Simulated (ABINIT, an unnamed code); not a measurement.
# Al2O3 (Corundum): one GW calculation in two programs, part 2 of 2

Aim: repeat a many-body step on Al2O3 (Corundum) in a second program.

ABINIT 10.8.3 and the unnamed code; PBE and many-body steps on it, plane waves. Known limits of the many-body steps: not at the basis limit; coarse k mesh.

So far. Step 3 (Screening, 2×2×2 mesh, 80 bands, screening to 114.3 eV): Local fields lower ε∞ by 6 %. On a Γ-centred mesh this coarse the value itself is usually too large, while a short band sum pulls it down. Step 4 (ABINIT, norm-conserving, Godby-Needs plasmon pole): The gap on the mesh goes from 6.27 eV to 8.38 eV, a correction of +2.11 eV.

**6. ABINIT, norm-conserving, contour deformation**

This step: G0W0 on PBE, plane waves, norm-conserving pseudopotentials.

Input file run.abi:

```
acell 3*1.0 Angstrom
rprim 
  2.380249999995 1.374237978213 4.331866666707
  -2.380249999995 1.374237978213 4.331866666707
  -0.000000000000 -2.748475956495 4.331866666685
ntypat 2
znucl 13 8
natom 10
typat 1 1 1 1 2 2 2 2 2 2
xred 
  0.352160000000 0.352160000000 0.352160000000
  0.147840000000 0.147840000000 0.147840000000
  0.647840000000 0.647840000000 0.647840000000
  0.852160000000 0.852160000000 0.852160000000
  0.556680000000 0.943320000000 0.250000000000
  0.250000000000 0.556680000000 0.943320000000
  0.943320000000 0.250000000000 0.556680000000
  0.443320000000 0.056680000000 0.750000000000
  0.750000000000 0.443320000000 0.056680000000
  0.056680000000 0.750000000000 0.443320000000
pp_dirpath "pseudos"
pseudos "Al.upf, O.upf"
ecut 36
ngkpt 2 2 2
nshiftk 1
shiftk 0 0 0
kptopt 1
chksymbreak 0
istwfk *1
occopt 1
irdwfk 1
optdriver 4
nband 80
gwcalctyp 2
ecutsigx 36
symsigma 1
nkptgw 1
kptgw 
  0.0000000000 0.0000000000 0.0000000000
bdgw 
  22 26
ecuteps 4.2
irdscr 1
indata_prefix "in"
outdata_prefix "out"
tmpdata_prefix "tmp"
```

Run with:

```bash
> OMP_NUM_THREADS=1 mpirun -n 4 abinit run.abi > log
```

Numbers of over 12 decimals in the logs are rounded to 6 here.

The log of the run:

```text
.Version 10.8.3 of ABINIT. v10.8.2 released Aug 2026.

 Symmetries : space group R-3 c (#167); Bravais hR (rhombohedral)
[... echo of the input left out ...]
== DATASET  1 ==================================================================
-   mpi_nproc: 4, omp_nthreads: 1 (-1 if OMP is not activated)

--- !DatasetInfo
iteration_state: {dtset: 1, }
dimensions: {natom: 10, nkpt: 4, mband: 80, nsppol: 1, nspinor: 1, nspden: 1, mpw: 5936, }
cutoff_energies: {ecut:  36.0, pawecutdg:  -1.0, }
electrons: {nelect:   4.80000000E+01, charge:   0.00000000E+00, occopt:   1.00000000E+00, tsmear:   1.00000000E-02, }

 SIGMA: Calculation of the GW corrections

 Based on a program developped by R.W. Godby, V. Olevano, G. Onida, and L. Reining.
 Incorporated in ABINIT by V. Olevano, G.-M. Rignanese, and M. Torrent.
.Using double precision arithmetic ; gwpc =  8

[... cell and pseudopotentials left out ...]
--------------------------------------------------------------------------------

 ==== K-mesh for the wavefunctions ====
 Number of points in the irreducible wedge :     4
[... list of points left out ...]
 Together with 12 symmetry operations and time-reversal symmetry
 yields     8 points in the full Brillouin Zone.

 ==== Q-mesh for screening function ====
 Number of points in the irreducible wedge :     4
[... list of points left out ...]
 Together with 12 symmetry operations and time-reversal symmetry
 yields     8 points in the full Brillouin Zone.

 vcoul_init : cutoff-mode = AUXILIARY_FUNCTION
 q-points for optical limit:   1
     1)      0.000010    0.000020    0.000030
 setmesh: FFT mesh size selected  =    54x   54x   54
          total number of points  =       157464

 Number of electrons calculated from density =   48.0000; Expected =   48.0000
[...]
number of symmetry operations                      12
 number of k-points in BZ                            8
 number of q-points in BZ                            8
 number of frequencies for dSigma/dE                 9
 frequency step for dSigma/dE [eV]                0.25
 number of omega for Sigma on real axis              0
 max omega for Sigma on real axis  [eV]           0.00
 zcut for avoiding poles [eV]                     0.10

 EPSILON^-1 parameters (SCR file):
 dimension of the eps^-1 matrix on file            235
 dimension of the eps^-1 matrix used               235
 number of plane-waves for wavefunctions          5879
 number of bands                                    80
 number of q-points in IBZ                           4
 number of frequencies                              24
 number of real frequencies                         16
 number of imag frequencies                          8

 matrix elements of self-energy operator (all in [eV])

 Perturbative Calculation

--- !SelfEnergy_ee
iteration_state: {dtset: 1, }
kpoint     : [   0.000,    0.000,    0.000, ]
spin       : 1
KS_gap     :    6.266
QP_gap     :    8.391
Delta_QP_KS:    2.125
data: !SigmaeeData |
     Band     E0 <VxcDFT>   SigX SigC(E0)      Z dSigC/dE  Sig(E)    E-E0       E
       22   5.137 -20.469 -25.362   4.482   0.820  -0.219 -20.806  -0.337   4.800
       22   0.000   0.000   0.000   0.000   0.000   0.000   0.000   0.000   0.000
       23   5.137 -20.469 -25.362   4.482   0.820  -0.219 -20.806  -0.337   4.800
[...]
26  14.369 -11.418  -5.974  -3.318   0.866  -0.155  -9.576   1.841  16.211
       26   0.000   0.000   0.000  -0.000   0.000   0.000  -0.000  -0.000  -0.000

== END DATASET(S) ==============================================================
================================================================================

 -outvars: echo values of variables after computation  --------
           etotal      0.0000000000E+00
            nband          80
             nkpt           4
          spgroup         167
 [... the other variables as echoed above ...]

 Calculation completed.
```

This step gave:

* G0W0 gap on the points computed: 8.391 eV
* starting gap on the mesh: 6.266 eV
* k of the valence top: 0, 0, 0
* k of the conduction bottom: 0, 0, 0
* Z at the valence top: 0.821
* Z at the conduction bottom: 0.86
* least direct G0W0 gap on the computed points: 8.391 eV

Against G0W0 in ABINIT (2×2×2 mesh, 80 bands, screening to 114.3 eV, Godby-Needs plasmon pole), the gap moves by +0.012 eV.

**7. The unnamed code, norm-conserving, Godby-Needs plasmon pole**

This step: unnamed code; G0W0 on PBE, plane waves, norm-conserving pseudopotentials.

Now the one-shot GW correction: screening in the RPA, then the self-energy of the levels asked for.

Input file input.yaml:

```yaml
crystal:
  lattice:
    - [2.38025, 1.3742379782, 4.3318666667]
    - [-2.38025, 1.3742379782, 4.3318666667]
    - [0.0, -2.7484759565, 4.3318666667]
  atoms:
    - { symbol: Al, position: [0.35216, 0.35216, 0.35216] }
    - { symbol: Al, position: [0.14784, 0.14784, 0.14784] }
    - { symbol: Al, position: [0.64784, 0.64784, 0.64784] }
    - { symbol: Al, position: [0.85216, 0.85216, 0.85216] }
    - { symbol: O, position: [0.55668, 0.94332, 0.25] }
    - { symbol: O, position: [0.25, 0.55668, 0.94332] }
    - { symbol: O, position: [0.94332, 0.25, 0.55668] }
    - { symbol: O, position: [0.44332, 0.05668, 0.75] }
    - { symbol: O, position: [0.75, 0.44332, 0.05668] }
    - { symbol: O, position: [0.05668, 0.75, 0.44332] }
kpoints:
  mp_grid: { grid: [2, 2, 2] }
hamiltonian:
  xc: pbe
  pseudopotentials: { kind: nc, accuracy: standard }
scf:
  occupations: { method: fixed }
gw:
  n_empty_bands: 56
  ecut_chi: 114.29
  qp_bands: [v2, c2]
  qp_kpoints: [[0.0, 0.0, 0.0]]
  screening: { model: godby_needs }
  pair_densities: pseudo
  plasmon_pole_fit_frequency: 27.9012
basis:
  ecutwfc: 979.61
```

Run with:

```bash
> dft run input.yaml --threads 4 --pin off --max-ram 7372MiB --backend cpu --events-out ev --progress --plain --runs-dir out
```

The log of the run:

```text
Warning: basis.ecutwfc = 979.61 eV is below the records' recommended 1142.878222 eV, and the density's cutoff is lower with it unless basis.ecutrho_ratio is high enough to keep the records' density cutoff: compare with a run at a higher cutoff
Engine: dft, aarch64-unknown-linux-gnu
Pseudopotentials: kind: nc
Pseudopotential: Al, nc, valence charge 3, recommended cutoff 544.227725 eV (normal), Al.nc.paw (PseudoDojo's, or run here from an input of PseudoDojo's; its table is named by hamiltonian.pseudopotentials.accuracy)
Pseudopotential: O, nc, valence charge 6, recommended cutoff 1142.878222 eV (normal), O.nc.paw (PseudoDojo's, or run here from an input of PseudoDojo's; its table is named by hamiltonian.pseudopotentials.accuracy)
Functional definition: PBE
  parameter kappa = 0.804
  parameter beta = 0.066725
  exchange = pbe_x(kappa = kappa, mu = beta*pi^2/3)
  correlation = pbe_c(beta = beta)
Crystal: 10 atoms, lattice volume = 85.018 Å³
Basis set: ecut = 979.61 eV, 5879 PW (Γ)
Bands: 34, of which v1, the nominal top of the filled ones, is band 24 counted from 1 (23 counted from 0)
Symmetry: 12 space group operations
Space group: R-3c (ITA 167), of the structure as read, at distance tolerance 4.4e-5 Å
k-points: 4 of 8
Non-local potential: Al, projectors of the file, l = 0: 2, l = 1: 2, l = 2: 2
Non-local potential: O, projectors of the file, l = 0: 2, l = 1: 2, l = 2: 1
Initial density: superposition of atomic densities (chi_scale 0.1, normalization cell, long waves kept (reshape's long-wave potential 0.00 eV rms))
Initial wavefunctions: pseudopotential atomic-orbital guess
Functional: x = pbe(κ = 0.804, μ = 0.219515), c = pbe(β = 0.066725)
SCF iter   1: F=—  HF=-2973.237877 eV  |F-HF|=—  |Δ(HF+E_count)|=         —  Δρ=1.34e-1  dr2=1.39e1  ethr=3.10e-3  ⟨swp⟩=5.0  Hψ=522  notcnv=0  defer=31
preconditioner: auto → Resta (q_TF=auto, 2.480 Å⁻¹)  ε∞=3.3  [insulator: Δε(μ)=7.301 eV  Ē_g=18.560 eV  n_scr=20 (ndim 8)  ℏωp=27.9 eV  f_vac=0.000  ε∞_Penn≈3.3]
SCF iter   2: F=—  HF=-2969.214683 eV  |F-HF|=—  |Δ(HF+E_count)|=    4.02e0  Δρ=4.28e-2  dr2=8.04e-1  ethr=3.10e-3  ⟨swp⟩=2.8  Hψ=291  notcnv=0  defer=32
SCF iter   3: F=—  HF=-2969.180747 eV  |F-HF|=—  |Δ(HF+E_count)|=   3.39e-2  Δρ=2.16e-2  dr2=1.99e-1  ethr=1.67e-3  ⟨swp⟩=2.0  Hψ=126  notcnv=0  defer=32
SCF iter   4: F=—  HF=-2969.204326 eV  |F-HF|=—  |Δ(HF+E_count)|=   2.36e-2  Δρ=1.66e-3  dr2=1.21e-3  ethr=4.15e-4  ⟨swp⟩=3.0  Hψ=223  notcnv=0  defer=32
SCF iter   5: F=—  HF=-2969.205740 eV  |F-HF|=—  |Δ(HF+E_count)|=   1.41e-3  Δρ=3.22e-4  dr2=7.24e-5  ethr=2.53e-6  ⟨swp⟩=2.0  Hψ=218  notcnv=0  defer=32
SCF iter   6: F=—  HF=-2969.205760 eV  |F-HF|=—  |Δ(HF+E_count)|=   1.98e-5  Δρ=5.96e-5  dr2=2.63e-6  ethr=1.51e-7  ⟨swp⟩=2.0  Hψ=225  notcnv=0  defer=31
SCF iter   7: F=-2969.205763 eV  HF=-2969.205763 eV  |F-HF|=6.40e-8  |Δ(HF+E_count)|=   2.70e-6  Δρ=1.02e-5  dr2=6.79e-8  ethr=2.08e-10  ⟨swp⟩=11.5  Hψ=765  notcnv=0
SCF 1 converged in 7 iterations: F = -2969.205763 eV  dr2 = 6.79e-8
NSCF: frozen V_eff on 4 k-points
G₀W₀ screening: q 1/4
[... further progress lines ...]
NSCF: frozen V_eff on 1 k-points
NSCF: frozen V_eff on 1 k-points
[...]
SCF converged after 7 iterations
Free energy (F): -2969.205763 eV
Harris-Foulkes:  -2969.205763 eV  (|F-HF|=6.40e-8)
Internal energy: -2969.205763 eV  (E = F + TS)
E sigma→0 (E₀):  -2969.205763 eV
Fermi energy:    7.726192 eV
--- Per-component energies (eV) ---
  E_band       = 66.888259
  E_kinetic    = 1961.810711
  E_local      = -2036.724832  (includes V_loc(G=0)·N_el)
  E_nonlocal   = -401.093600
  E_hartree    = 726.143739
  E_xc         = -821.611212
  E_vxc        = -909.391309  (∫ρ·V_xc dr)
  E_ewald      = -2397.730569
  E_smearing   = -0.000000  (= −TS)
  E_closure    = 0.000000  (closes the sum)
  Σ components = -2969.205763   (vs F -2969.205763, Δ=0.00e0)
--- Band table (eV) ---
  k-point 0: bands = [... 20 lower, 7.2374, 7.6815, 7.6815, 7.7262, 13.9897, 16.9098, 18.4982, 19.2860, ... 6 higher]
  k-point 1: bands = [... 20 lower, 6.8256, 6.8256, 7.4567, 7.4567, 17.2175, 17.2175, 17.4009, 17.4009, ... 6 higher]
  k-point 2: bands = [... 20 lower, 6.7086, 6.8133, 6.9889, 7.4727, 17.4017, 17.4825, 17.6782, 18.1573, ... 6 higher]
  k-point 3: bands = [... 20 lower, 7.3464, 7.3464, 7.3464, 7.3464, 16.4311, 16.4311, 18.8529, 18.8529, ... 6 higher]
--- G₀W₀: ω_p = 27.9012 eV, 8 q-points, 56 empty bands' worth ---
  eigenvalues of the whole cell's RPA ε∞ on this k-mesh (on a slab, of 1 + 4πα/V) = 3.1053, 3.1654, 3.1654; static W/v taken at q = 0 is 0.317828
  GN-PPA: 98920/445625 pairs with Re ω̃² < 0 across q-mesh
    ik  band        ε_KS         Σx   Σc(E_QP)       V_xc       Z   E_QP_lin       E_QP  E_QP is
     0    23      7.6815   -26.1960     4.9577   -20.4665  0.8166     6.9066     6.9096  root
     0    24      7.7262   -26.0664     4.9193   -20.3970  0.8171     6.9731     6.9761  root
     0    25     13.9897    -8.6584    -3.5825   -13.7775  0.8521    15.5357    15.5264  root
     0    26     16.9098    -5.9760    -3.8834   -11.4198  0.8598    18.4808    18.4702  root
```

Wall time 3 s (4 threads); peak memory 0.73 GiB.

Numbers from this step:

* G0W0 gap on the points computed: 8.550 eV
* starting gap on the mesh: 6.264 eV
* Z at the valence top: 0.8171
* Z at the conduction bottom: 0.8521
* k of the valence top: 0, 0, 0
* k of the conduction bottom: 0, 0, 0
* gap by the linearised equation: 8.563 eV

Against G0W0 in ABINIT (2×2×2 mesh, 80 bands, screening to 114.3 eV, Godby-Needs plasmon pole), the gap moves by +0.171 eV.

**8. The unnamed code, PAW, contour deformation**

This step: G0W0 on PBE, plane waves, PAW.

Edit input.yaml of step 7 so:

```diff
@@ -20,3 +20,2 @@
   xc: pbe
-  pseudopotentials: { kind: nc, accuracy: standard }
 scf:
@@ -28,6 +27,2 @@
   qp_kpoints: [[0.0, 0.0, 0.0]]
-  screening: { model: godby_needs }
-  pair_densities: pseudo
-  plasmon_pole_fit_frequency: 27.9012
-basis:
-  ecutwfc: 979.61
+  screening: { model: contour_deformation }
```

The log of the run:

```text
[...]
Crystal: 10 atoms, lattice volume = 85.018 Å³
Basis set: ecut = 420 eV, 1653 PW (Γ)
Bands: 34, of which v1, the nominal top of the filled ones, is band 24 counted from 1 (23 counted from 0)
Symmetry: 12 space group operations
[...]
k-points: 4 of 8
[...]
SCF iter   1: F=—  HF=-5569.493304 eV  |F-HF|=—  |Δ(HF+E_count)|=         —  Δρ=1.63e-3  dr2=8.97e-4  ethr=1.77e-3  ⟨swp⟩=5.5  Hψ=547  notcnv=0  defer=26
[...]
SCF iter   6: F=-5569.495705 eV  HF=-5569.495705 eV  |F-HF|=1.77e-9  |Δ(HF+E_count)|=   4.00e-8  Δρ=2.03e-6  dr2=1.97e-9  ethr=1.81e-10  ⟨swp⟩=9.5  Hψ=659  notcnv=0
SCF 1 converged in 6 iterations: F = -5569.495705 eV  dr2 = 1.97e-9
[...]
NSCF: frozen V_eff on 4 k-points
G₀W₀ screening: q 1/4
[... further progress lines ...]
[...]
SCF converged after 6 iterations
Free energy (F): -5569.495705 eV
[...]
Internal energy: -5569.495705 eV  (E = F + TS)
E sigma→0 (E₀):  -5569.495705 eV
Fermi energy:    7.758466 eV
[...]
--- Band table (eV) ---
  k-point 0: bands = [... 20 lower, 7.2606, 7.7142, 7.7142, 7.7585, 13.9724, 16.9139, 18.5147, 19.2928, ... 6 higher]
  k-point 1: bands = [... 20 lower, 6.8485, 6.8485, 7.4844, 7.4844, 17.2268, 17.2268, 17.4081, 17.4081, ... 6 higher]
  k-point 2: bands = [... 20 lower, 6.7321, 6.8417, 7.0165, 7.4994, 17.3983, 17.4874, 17.6923, 18.1669, ... 6 higher]
  k-point 3: bands = [... 20 lower, 7.3757, 7.3757, 7.3757, 7.3757, 16.4341, 16.4341, 18.8607, 18.8607, ... 6 higher]
--- G₀W₀: contour deformation, 5 samples at zero and on the imaginary axis and 1 off it, 8 q-points, 56 empty bands' worth ---
[...]
0    23      7.7142   -27.1181     4.9753   -21.3920  0.8080     6.9593     6.9633  root
     0    24      7.7585   -27.0427     4.9368   -21.3865  0.8088     7.0354     7.0391  root
     0    25     13.9724   -11.1443    -3.6181   -16.6326  0.8480    15.8628    15.8426  root
     0    26     16.9139    -7.7844    -3.9112   -13.5320  0.8541    18.7715    18.7502  root
```

Run time: 1.4 s. Hardware: 4 threads; peak memory 0.49 GiB.

This step gave:

```yaml
g0w0_gap_on_the_points_computed: 8.804 eV
starting_gap_on_the_mesh: 6.214 eV
z_at_the_valence_top: 0.8088
z_at_the_conduction_bottom: 0.8480
k_of_the_valence_top: 0, 0, 0
k_of_the_conduction_bottom: 0, 0, 0
gap_by_the_linearised_equation: 8.827 eV
```

Against G0W0 in ABINIT (2×2×2 mesh, 80 bands, screening to 114.3 eV, contour deformation), the gap moves by +0.413 eV.

**9. The unnamed code, norm-conserving, contour deformation**

This step: G0W0 on PBE, plane waves, norm-conserving pseudopotentials.

Edit input.yaml of step 8 so:

```diff
@@ -20,2 +20,3 @@
   xc: pbe
+  pseudopotentials: { kind: nc, accuracy: standard }
 scf:
@@ -28 +29,4 @@
   screening: { model: contour_deformation }
+  pair_densities: pseudo
+basis:
+  ecutwfc: 979.61
```

The log of the run:

```text
[...]
Crystal: 10 atoms, lattice volume = 85.018 Å³
Basis set: ecut = 979.61 eV, 5879 PW (Γ)
Bands: 34, of which v1, the nominal top of the filled ones, is band 24 counted from 1 (23 counted from 0)
Symmetry: 12 space group operations
[...]
k-points: 4 of 8
[...]
k-point 3: bands = [... 20 lower, 7.3464, 7.3464, 7.3464, 7.3464, 16.4311, 16.4311, 18.8529, 18.8529, ... 6 higher]
[...]
0    23      7.6815   -26.1960     4.9553   -20.4665  0.8090     6.9029     6.9072  root
     0    24      7.7262   -26.0664     4.9180   -20.3970  0.8099     6.9708     6.9748  root
     0    25     13.9897    -8.6584    -3.5871   -13.7775  0.8467    15.5349    15.5217  root
     0    26     16.9098    -5.9760    -3.8903   -11.4198  0.8532    18.4782    18.4632  root
[key lines of the parts left out:]
SCF converged after 7 iterations
Free energy (F): -2969.205763 eV
Fermi energy:    7.726192 eV
```

It took 2.8 s on 4 threads; peak memory 0.74 GiB; 10 s of CPU time.

Numbers from this step:

* G0W0 gap on the points computed: 8.547 eV
* starting gap on the mesh: 6.264 eV
* k of the valence top: 0, 0, 0
* k of the conduction bottom: 0, 0, 0
* gap by the linearised equation: 8.564 eV

Against G0W0 in ABINIT (2×2×2 mesh, 80 bands, screening to 114.3 eV, contour deformation), the gap moves by +0.156 eV.

**10. The runs together**

Times are wall times on the hardware named with each run, good to a factor of about two.

| run | mesh | bands | screening cutoff (eV) | DFT gap (eV) | gap on the mesh (eV) | direct (eV) | ε∞ used | time |
| --- | --- | --- | --- | --- | --- | --- | --- | --- |
| ABINIT, norm-conserving, Godby-Needs plasmon pole | 2×2×2 | 80 | 114.3 | 6.266 | 8.379 | 8.379 | 3.10 | - |
| ABINIT, norm-conserving, contour deformation | 2×2×2 | 80 | 114.3 | 6.266 | 8.391 | 8.391 | 3.12 | - |
| unnamed code, norm-conserving, Godby-Needs plasmon pole | 2×2×2 | 80 | 114.29 | 6.264 | 8.550 | - | 3.15 | 3 s |
| unnamed code, PAW, contour deformation | 2×2×2 | 80 | 114.29 | 6.214 | 8.804 | - | 3.19 | 1.4 s |
| unnamed code, norm-conserving, contour deformation | 2×2×2 | 80 | 114.29 | 6.264 | 8.547 | - | 3.15 | 2.8 s |

**11. Results**

```
ABINIT, norm-conserving, Godby-Needs plasmon pole : 8.379 eV
ABINIT, norm-conserving, contour deformation      : 8.391 eV
unnamed code, norm-conserving, Godby-Needs plasmon pole : 8.550 eV
unnamed code, PAW, contour deformation                  : 8.804 eV
unnamed code, norm-conserving, contour deformation      : 8.547 eV
known limits                                      : not at the basis limit; coarse k mesh
```

**Reading.** The unnamed code, norm-conserving, Godby-Needs plasmon pole lies +0.171 eV from ABINIT, norm-conserving, Godby-Needs plasmon pole; the starts differ by −0.003 eV and the shifts by +0.174 eV. The unnamed code solves the quasiparticle equation for its root while ABINIT linearises it; linearised, the unnamed code gives 8.563 eV, +0.184 eV from ABINIT. The unnamed code, PAW, contour deformation lies +0.413 eV from ABINIT, norm-conserving, contour deformation; the starts differ by −0.052 eV and the shifts by +0.465 eV. The unnamed code solves the quasiparticle equation for its root while ABINIT linearises it; linearised, the unnamed code gives 8.827 eV, +0.436 eV from ABINIT. The unnamed code, norm-conserving, contour deformation lies +0.156 eV from ABINIT, norm-conserving, contour deformation; the starts differ by −0.003 eV and the shifts by +0.159 eV. The unnamed code solves the quasiparticle equation for its root while ABINIT linearises it; linearised, the unnamed code gives 8.564 eV, +0.173 eV from ABINIT. Rows with PAW differ in potentials and in the treatment of core-valence exchange; only pairs with norm-conserving files and the same frequency model test the programs themselves. The unnamed code builds its density on the GW mesh itself and its time holds the whole chain; ABINIT read a density from a denser mesh. Bands and cutoff are finite, so the gap is not at the basis limit. The miss can reach some tenths of an eV and take either sign; the mesh is an error of its own. In the G0W0 runs levels were corrected at 1 k point alone, so a gap called «on the mesh» is the least over those, and an edge elsewhere would be missed. The 2×2×2 mesh is coarse for this cell (its supercell is 10 Å along the shortest edge). The RPA ε∞ on it, from the PBE start, is 3.11 and 3.17; such meshes misread the long-range screening, most where the gap is narrow.

[Paths, hosts, dates, memory and timing lines, banners, echoed tables and standing remarks are left out of the program output.]

[Logs are printed without paths, hosts, clocks, repeated set-up lines and the standing remarks that a program may print on its own settings, such as how far it seeks lower states.]

[Runs of the session that timed out or met a known fault of the program may be left out.]

[Hosts, paths, dates, database ids (printed as entryN), source tags and the programs' standing remarks are cut or masked in the printed files.]

[G0W0 gaps are taken among the corrected bands and points alone; a level outside them can change the order at an edge.]

[Where the unnamed code stands beside ABINIT at settings called matched, ABINIT's density can come from a denser mesh and the files from another edition; pairs whose starting gaps differed by over 0.03 eV were left out, so agreement reads better than it is.]
